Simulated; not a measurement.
# CuPd (Skaergaardite): the spin part of the Knight shift

Wanted: spin susceptibility and spin part of the Knight shift of CuPd (Skaergaardite), from the response to a Zeeman field.

Calculated with an electronic-structure code; DFT, PBE, plane-wave PAW, default files (PAW set soft_2), collinear spin, scalar-relativistic.

**1. Starting point**

It takes space group Pm-3m (No. 221, cubic). The conventional cell has a = 2.988 Å, b = 2.988 Å, c = 2.988 Å, α = 90.00°, β = 90.00°, γ = 90.00°. Pd has 8 Cu at 2.59 Å nearest. Cu has 8 Pd at 2.59 Å nearest. Farther neighbours are not listed.

The cell is an entry of the Crystallography Open Database; it need not be the form that is stable at ambient conditions.

**2. Applying a field to the spins**

A field acting on the spins alone polarises the electrons at the Fermi level, and through exchange the cores. The spin density that this leaves at a nucleus gives the contact field (2μ₀/3) μB ρ_s, and its ratio to B is the isotropic contact shift K; the spin-dipolar anisotropy is not included. The field, 300 T, is far above laboratory fields so that the moment stands clear of numerical noise; it splits the spins by 35 meV, against a smearing of 70 meV. The net moment comes from states near the Fermi level, so the mesh must be dense.

input.yaml

```yaml
crystal:
  lattice:
    - [2.988, 0.0, 0.0]
    - [0.0, 2.988, 0.0]
    - [0.0, 0.0, 2.988]
  atoms:
    - { symbol: Pd, position: [0.5, 0.5, 0.5] }
    - { symbol: Cu, position: [0.0, 0.0, 0.0] }
kpoints:
  mp_grid: { grid: [18, 18, 18] }
scf:
  lower_state_search: "off"
  occupations: { method: fermi_dirac, width: 0.07 }
  convergence: { dr2_threshold: 1.0e-10 }
hamiltonian:
  xc: pbe
output:
  efg:
    contact_densities: true
    quadrupole_moments_barn: { Pd: 0.66, Cu: -0.22 }
  forces: false
  dos: { de: 0.02 }
  write_density: true
  write_potential: true
  elf: true
  volumetric_format: npy
magnetization:
  spin_polarized: true
  magnetic_field: 300
```

The run is started by

```console
> dft run input.yaml --threads 4 --pin off --max-ram 8192MiB --backend cpu --events-out ev --progress --plain --runs-dir out
```

Numbers of over 12 decimals in the logs are rounded to 6 here.

The log of the run:

```text
[a pick of lines, long numbers rounded; other set-up, energy and force rows are left out]
Functional definition: PBE
Basis set: ecut = 420 eV, 485 PW (Γ)
Symmetry: 48 space group operations
k-points: 220 of 5832
SCF iter   1: F=—  HF=-13601.273674 eV  |F-HF|=—  |Δ(HF+E_count)|=         —  Δρ=1.09e-1 (↑1.07e-1 ↓1.09e-1)  dr2=1.64e1  dr2_m=4.04e-4  M=0.031 μB ∫|m|=0.031 μB  β_m=1.00  ethr=3.10e-3  ⟨swp⟩=5.6  Hψ=41620  notcnv=0
preconditioner: auto → none  [metal: Δε(μ)=0.003 eV  Ē_g=11.719 eV  σ=0.070 eV  W_gap=0.01  n_scr=6 (ndim 8)  ℏωp=32.9 eV  f_vac=0.000  D(μ)=1.78/eV (n_scr^D=18)  sad-step TF]
SCF iter   2: F=—  HF=-13598.817051 eV  |F-HF|=—  |Δ(HF+E_count)|=    2.46e0  Δρ=5.18e-2 (↑4.99e-2 ↓5.18e-2)  dr2=2.89e0  dr2_m=3.29e-4  M=0.052 μB ∫|m|=0.052 μB  β_m=1.00  ethr=3.10e-3  ⟨swp⟩=2.4  Hψ=22280  notcnv=0  defer=339
SCF iter   3: F=—  HF=-13597.204318 eV  |F-HF|=—  |Δ(HF+E_count)|=    1.61e0  Δρ=6.13e-2 (↑5.35e-2 ↓6.13e-2)  dr2=9.15e-1  dr2_m=6.44e-1  M=1.424 μB ∫|m|=1.424 μB  ethr=3.10e-3  ⟨swp⟩=2.0  Hψ=20095  notcnv=0  defer=382
SCF iter   4: F=—  HF=-13598.204361 eV  |F-HF|=—  |Δ(HF+E_count)|=         —  Δρ=5.40e-2 (↑4.27e-2 ↓5.40e-2)  dr2=7.48e-1  dr2_m=4.01e-1  M=0.282 μB ∫|m|=0.287 μB  β_m=0.30  ethr=2.47e-3  ⟨swp⟩=1.2  Hψ=12237  notcnv=0  defer=337
SCF iter   5: F=—  HF=-13598.350693 eV  |F-HF|=—  |Δ(HF+E_count)|=   1.46e-1  Δρ=5.85e-2 (↑5.39e-2 ↓5.85e-2)  dr2=1.72e0  dr2_m=2.37e-1  M=0.215 μB ∫|m|=0.218 μB  β_m=0.30  ethr=2.02e-3  ⟨swp⟩=2.9  Hψ=17409  notcnv=0  defer=339
SCF iter   6: F=—  HF=-13598.198087 eV  |F-HF|=—  |Δ(HF+E_count)|=   1.53e-1  Δρ=2.60e-2 (↑2.41e-2 ↓2.60e-2)  dr2=3.46e-2  dr2_m=1.33e-1  M=0.174 μB ∫|m|=0.183 μB  β_m=0.30  ethr=2.02e-3  ⟨swp⟩=2.0  Hψ=16305  notcnv=0  defer=384
SCF iter   7: F=—  HF=-13598.232773 eV  |F-HF|=—  |Δ(HF+E_count)|=   3.47e-2  Δρ=2.02e-2 (↑2.02e-2 ↓1.56e-2)  dr2=1.65e-2  dr2_m=7.37e-2  M=0.151 μB ∫|m|=0.162 μB  β_m=0.30  ethr=9.34e-5  ⟨swp⟩=2.0  Hψ=19179  notcnv=0  defer=386
SCF iter   8: F=—  HF=-13598.243877 eV  |F-HF|=—  |Δ(HF+E_count)|=   1.11e-2  Δρ=1.46e-2 (↑1.46e-2 ↓1.23e-2)  dr2=5.51e-3  dr2_m=4.29e-2  M=0.128 μB ∫|m|=0.140 μB  β_m=0.30  ethr=4.45e-5  ⟨swp⟩=1.0  Hψ=10182  notcnv=0  defer=386
SCF iter   9: F=—  HF=-13598.250577 eV  |F-HF|=—  |Δ(HF+E_count)|=   6.70e-3  Δρ=1.06e-2 (↑1.00e-2 ↓1.06e-2)  dr2=2.41e-3  dr2_m=2.53e-2  M=0.111 μB ∫|m|=0.123 μB  β_m=0.56  ethr=1.49e-5  ⟨swp⟩=2.0  Hψ=13897  notcnv=0  defer=386
SCF iter  10: F=—  HF=-13598.268169 eV  |F-HF|=—  |Δ(HF+E_count)|=   1.76e-2  Δρ=1.19e-2 (↑1.19e-2 ↓1.07e-2)  dr2=8.42e-2  dr2_m=7.17e-3  M=0.082 μB ∫|m|=0.092 μB  β_m=0.32  ethr=6.52e-6  ⟨swp⟩=2.0  Hψ=20596  notcnv=0  defer=386  recentre
SCF iter  11: F=—  HF=-13598.258120 eV  |F-HF|=—  |Δ(HF+E_count)|=   1.00e-2  Δρ=4.71e-3 (↑4.71e-3 ↓3.49e-3)  dr2=1.68e-3  dr2_m=3.89e-3  M=0.071 μB ∫|m|=0.080 μB  β_m=0.36  ethr=6.52e-6  ⟨swp⟩=2.0  Hψ=23988  notcnv=0  defer=407
SCF iter  12: F=—  HF=-13598.259059 eV  |F-HF|=—  |Δ(HF+E_count)|=   9.39e-4  Δρ=1.21e-3 (↑5.49e-4 ↓1.21e-3)  dr2=1.21e-4  dr2_m=1.83e-4  M=0.040 μB ∫|m|=0.047 μB  β_m=0.68  ethr=4.53e-6  ⟨swp⟩=1.5  Hψ=12535  notcnv=0  defer=407
SCF iter  13: F=—  HF=-13598.259151 eV  |F-HF|=—  |Δ(HF+E_count)|=   9.12e-5  Δρ=6.59e-4 (↑2.05e-4 ↓6.59e-4)  dr2=8.08e-5  dr2_m=3.41e-5  M=0.035 μB ∫|m|=0.037 μB  β_m=0.84  ethr=3.26e-7  ⟨swp⟩=2.2  Hψ=14481  notcnv=0  defer=407
SCF iter  14: F=—  HF=-13598.259169 eV  |F-HF|=—  |Δ(HF+E_count)|=   1.82e-5  Δρ=1.29e-4 (↑1.29e-4 ↓7.30e-5)  dr2=6.74e-6  dr2_m=5.96e-7  M=0.035 μB ∫|m|=0.035 μB  β_m=0.87  ethr=2.18e-7  ⟨swp⟩=2.2  Hψ=14528  notcnv=0  defer=407
SCF iter  15: F=—  HF=-13598.259169 eV  |F-HF|=—  |Δ(HF+E_count)|=   3.78e-7  Δρ=2.71e-5 (↑1.99e-5 ↓2.71e-5)  dr2=4.09e-7  dr2_m=4.26e-8  M=0.035 μB ∫|m|=0.035 μB  β_m=0.90  ethr=1.82e-8  ⟨swp⟩=1.7  Hψ=12009  notcnv=0  defer=407
SCF iter  16: F=—  HF=-13598.259168 eV  |F-HF|=—  |Δ(HF+E_count)|=   9.71e-7  Δρ=1.28e-6 (↑5.59e-7 ↓1.28e-6)  dr2=4.88e-10  dr2_m=7.99e-11  M=0.035 μB ∫|m|=0.035 μB  β_m=0.92  ethr=1.11e-9  ⟨swp⟩=1.4  Hψ=11064  notcnv=0  defer=407
SCF iter  17: F=-13598.259168 eV  HF=-13598.259168 eV  |F-HF|=2.36e-11  |Δ(HF+E_count)|=  7.46e-11  Δρ=2.53e-7 (↑2.53e-7 ↓1.55e-7)  dr2=2.74e-11  dr2_m=3.11e-12  M=0.035 μB ∫|m|=0.035 μB  β_m=0.94  ethr=1.00e-12  ⟨swp⟩=6.8  Hψ=32303  notcnv=0
SCF iter  18: F=-13598.259168 eV  HF=-13598.259168 eV  |F-HF|=0.00e0  |Δ(HF+E_count)|=  1.82e-12  Δρ=3.20e-8 (↑2.22e-8 ↓3.20e-8)  dr2=4.37e-13  dr2_m=8.55e-14  M=0.035 μB ∫|m|=0.035 μB  ethr=1.00e-12  ⟨swp⟩=1.0  Hψ=22475  notcnv=0
SCF converged after 18 iterations
Magnetization: 0.0351 μB (18.5176 up, 18.4824 down)
Absolute magnetization: 0.0351 μB (∫|ρ↑−ρ↓|, with the PAW one-centre terms)
Per-site moments (μB) at R_I (Å): [(0.018062, 1.067420), (0.016058, 1.067420)]
Free energy (F): -13598.259168 eV
Fermi energy:    17.992670 eV
--- PAW observables at the nuclei: V_zz in 10²¹ V/m², potentials from the cell's mean, atoms counted from 1 ---
  atom   1  Pd V_zz =    +0.000000   η = 0.0000   by run symmetry: forbidden   C_q = +0.0000 MHz
            electrostatic potential = -7253.388495 V   contact ρ = 865648.772431 e/Å³   contact ρ_s (e/Å³): all electrons -0.009561, valence +0.032133
  atom   2  Cu V_zz =    +0.000000   η = 0.0000   by run symmetry: forbidden   C_q = -0.0000 MHz
            electrostatic potential = -3764.911397 V   contact ρ = 147560.598514 e/Å³   contact ρ_s (e/Å³): all electrons +0.010803, valence +0.058368
--- Band table (eV; the first three rows and the last of 440) ---
  k-point 0 ↑: bands = ["-93.7607", "-65.8364", "-51.1366", "-51.1366", "-51.1366", "-31.5324", "-31.5324", "-31.5324", "10.1785", "13.4417", "13.4417", "15.5287", "15.5287", "15.5287", "16.8535", "16.8535", "17.8183", "17.8183", "17.8183", "26.9013", "26.9013", "26.9013", "33.9393", "33.9393"]
  k-point 1 ↑: bands = ["-93.7607", "-65.8362", "-51.1369", "-51.1366", "-51.1366", "-31.5352", "-31.5322", "-31.5322", "10.2382", "13.4654", "13.4721", "15.5281", "15.5281", "15.5443", "16.8291", "16.8632", "17.7624", "17.7624", "17.8012", "26.5113", "27.0238", "27.0238", "33.8960", "34.1215"]
  k-point 2 ↑: bands = ["-93.7607", "-65.8357", "-51.1376", "-51.1366", "-51.1366", "-31.5432", "-31.5316", "-31.5316", "10.4156", "13.5356", "13.5599", "15.5270", "15.5270", "15.5906", "16.7568", "16.8919", "17.6057", "17.6057", "17.7505", "25.5574", "27.3804", "27.3804", "33.7718", "34.2569"]
  k-point 219 ↓: bands = ["-93.7052", "-65.7697", "-51.0896", "-51.0896", "-51.0896", "-31.5569", "-31.5569", "-31.5569", "14.1206", "14.1206", "14.1206", "15.3950", "15.3950", "15.3950", "16.7796", "16.7796", "17.7874", "17.7874", "24.3579", "25.9500", "25.9500", "25.9500", "27.2931", "27.2931"]
```

It took 7.7 s on 4 threads of AMD EPYC 7B13 (Zen 3), shared host; peak memory 0.58 GiB.

The moment is 0.0351 μB a cell, a spin susceptibility of 32.7 × 10⁻⁶ emu per mole of atoms. With 7.769 T for 1 e/Å³:

```tsv
site	nucleus	contact shift (ppm)	from valence states	rest (mostly cores)
Pd	105Pd	-248	832	-1080
Cu	63Cu	280	1510	-1230
```

The split depends on the files: semicore shells that they treat as valence count in the first part.

Spin density in the ac plane at fractional y = 0.000, with atoms of Cu within 0.2 Å of it.

Ten even steps from '0' (0.000 e/Å³) to '9' (0.071 e/Å³):
```
641000000000014
110000000000001
000000000000000
000000000000000
000000000000000
000000000000000
000000000000000
000000000000000
000000000000000
000000000000000
000000000000000
000000000000000
110000000000001
641000000000014
961000000000016
```
Columns run along a (3.0 Å), rows up along c (3.0 Å). Atoms in or near the plane, at fractional coordinates: Cu at (0.00, 0.00).

**3. Is the response linear?**

The shift is a ratio that holds only while the moment grows in step with the field, so the field is doubled.

input.yaml: that of step 2 with these lines changed.

```diff
@@ -21,9 +21,4 @@
   forces: false
-  dos: { de: 0.02 }
-  write_density: true
-  write_potential: true
-  elf: true
-  volumetric_format: npy
 magnetization:
   spin_polarized: true
-  magnetic_field: 300
+  magnetic_field: 600
```

The log of the run:

```text
[a pick of lines, long numbers rounded; other set-up, energy and force rows are left out]
[...]
Basis set: ecut = 420 eV, 485 PW (Γ)
[... 1 set-up line as in the run before ...]
k-points: 220 of 5832
[...]
SCF converged after 17 iterations
Magnetization: 0.0670 μB (18.5335 up, 18.4665 down)
Absolute magnetization: 0.0670 μB (∫|ρ↑−ρ↓|, with the PAW one-centre terms)
Per-site moments (μB) at R_I (Å): [(0.034341, 1.067420), (0.030542, 1.067420)]
Free energy (F): -13598.260061 eV
Fermi energy:    17.998305 eV
[...]
atom   1  Pd V_zz =    +0.000000   η = 0.0000   by run symmetry: forbidden   C_q = +0.0000 MHz
[...]
atom   2  Cu V_zz =    -0.000000   η = 0.0000   by run symmetry: forbidden   C_q = +0.0000 MHz
[...]
```

Wall time 5.3 s (4 threads); peak memory 0.56 GiB.

The moment goes from 0.0351 to 0.0670 μB, a factor of 1.91, and the shift of Pd from -248 to -189 ppm. The response is not linear at these fields: Pd moves by +58 ppm, so the values depend on the field used.

**4. Other settings**

Each row names what differs in the settings from the first run, the PAW files staying the same unless named (PBE, default files (PAW set soft_2), mesh 18×18×18, fermi dirac smearing of 0.07 eV, cutoff 420 eV, 300 T). Shifts in ppm; times on 4 threads of AMD EPYC 7B13 (Zen 3), shared host.

```tsv
run	time	χ_s (10⁻⁶ emu/mol)	Pd	Cu
first run	7.7 s	32.7	-248	280
fermi dirac 0.15 eV	7 s	26.5	-84	452
mesh 9×9×9	2 s	38.8	61	-122
mesh 13×13×13	2.8 s	31.3	-301	228
2000 T	5.3 s	23.0	125	525
```

**5. Outcome**

- 105Pd contact shift: -248 ppm
- 63Cu contact shift: 280 ppm
- spin susceptibility: 32.7 × 10⁻⁶ emu per mole of atoms

What this shows: The spin part of the Knight shift is -248 ppm on Pd and 280 ppm on Cu in the first run. For its size, with shifts under 60 ppm counted as 60, Cu moves most with the settings. Widening the smearing to 0.15 eV changes the shift of Cu by +173 ppm. No row of the table has a finer mesh on this cell, so the value may still hold a sampling error; the coarser mesh 13×13×13 differs by -52 ppm on Cu. Over the rows of this table on the first cell the shift spans -301 to 125 ppm on Pd and -122 to 525 ppm on Cu. On Pd and Cu the runs differ even in sign. On Pd the cores give a negative part that outweighs the valence part, as is usual where d states carry the induced moment. 2 further runs of this session (failed, refused or on trial settings) are not shown. The orbital shift is left out; on d- and f-block metals such as Pd and Cu it can be large.

[Logs are printed without paths, hosts, clocks, repeated set-up lines and the standing remarks that a program may print on its own settings, such as how far it seeks lower states.]

[Hosts, paths, dates, database ids (printed as entryN), source tags and the programs' standing remarks are cut or masked in the printed files.]
